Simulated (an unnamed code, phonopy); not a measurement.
# KCl (Sylvite): free energy at 0 K against volume, fitted and tested on a withheld row

System: KCl (Sylvite), 1 K and 1 Cl in the cell, space group Fm-3m. From the study “How KCl (Sylvite, Fm-3m) expands on warming”.

Method: DFT PBE+D3(BJ), scalar-relativistic, plane waves, PAW (unnamed code). Settings shared by all rows: 8×8×8 k-mesh, fixed occupations.

Computed values, one withheld:

| volume (Å³/atom) | free energy at 0 K (meV/atom) |
| --- | --- |
| 30.737 | 2.08 |
| 31.201 | ? |
| 31.589 | 2.47 |
| 32.464 | 5.37 |
| 33.364 | 10.60 |
| 34.288 | 17.99 |
| 35.238 | 27.36 |

**Question.** Fit the rows given and predict the free energy at 0 K at volume = 31.201 Å³/atom.

**Law.** Energy against volume follows the Birch–Murnaghan form, which is a polynomial in the Eulerian strain: third order, a cubic in t = (V/32.464)^(−2/3) − 1. In symbols, E = c0 + c1 t + c2 t² + c3 t³, with free energy at 0 K in meV/atom.

**Fit.** Least squares on 6 rows gives c0 = 5.3697, c1 = -224.814, c2 = 3618.51 and c3 = 1374.74.

| volume (Å³/atom) | t | computed | fit | computed − fit |
| --- | --- | --- | --- | --- |
| 30.737 | 0.037115 | 2.08 | 2.081 | -0.001 |
| 31.589 | 0.018382 | 2.47 | 2.468 | 0.002 |
| 32.464 | 0 | 5.37 | 5.370 | 0.000 |
| 33.364 | -0.018065 | 10.60 | 10.604 | -0.004 |
| 34.288 | -0.035786 | 17.99 | 17.986 | 0.004 |
| 35.238 | -0.053195 | 27.36 | 27.361 | -0.001 |

The slope vanishes at t = 0.03053, so the minimum lies at V = 32.464 × (1 + t)^(−3/2) = 31.03 Å³/atom. There B = V d²E/dV² = (4/9)(1 + t)² (d²E/dt²) / V = 18.2 GPa.

**Prediction.** At volume = 31.201 Å³/atom, t = 0.026807, so the law predicts 1.970 meV/atom. The computed value is 1.97 meV/atom, within one unit of its last digit of the prediction. The row lies between fitted rows, so this is an interpolation. The miss is of the size of the rounding of the printed values.

Measured cost of this study's runs, whether or not they are used above (unnamed code, PBE+D3(BJ), KCl, 2 atoms, k-mesh 8×8×8), all on 4 threads of Intel Xeon Platinum 8559C (Emerald Rapids), shared host:

| run | cutoff | q-mesh | wall time |
| --- | --- | --- | --- |
| cell relaxation | 420 eV | – | 1.4 s |
| DFPT phonons and thermal expansion | 487.2 eV | 4×4×4 | 7.9 min |

[Hosts, paths, dates, database ids (printed as entryN), source tags and the programs' standing remarks are cut or masked in the printed files.]

[A step with changed settings may run another functional than the one named; its input shows which.]
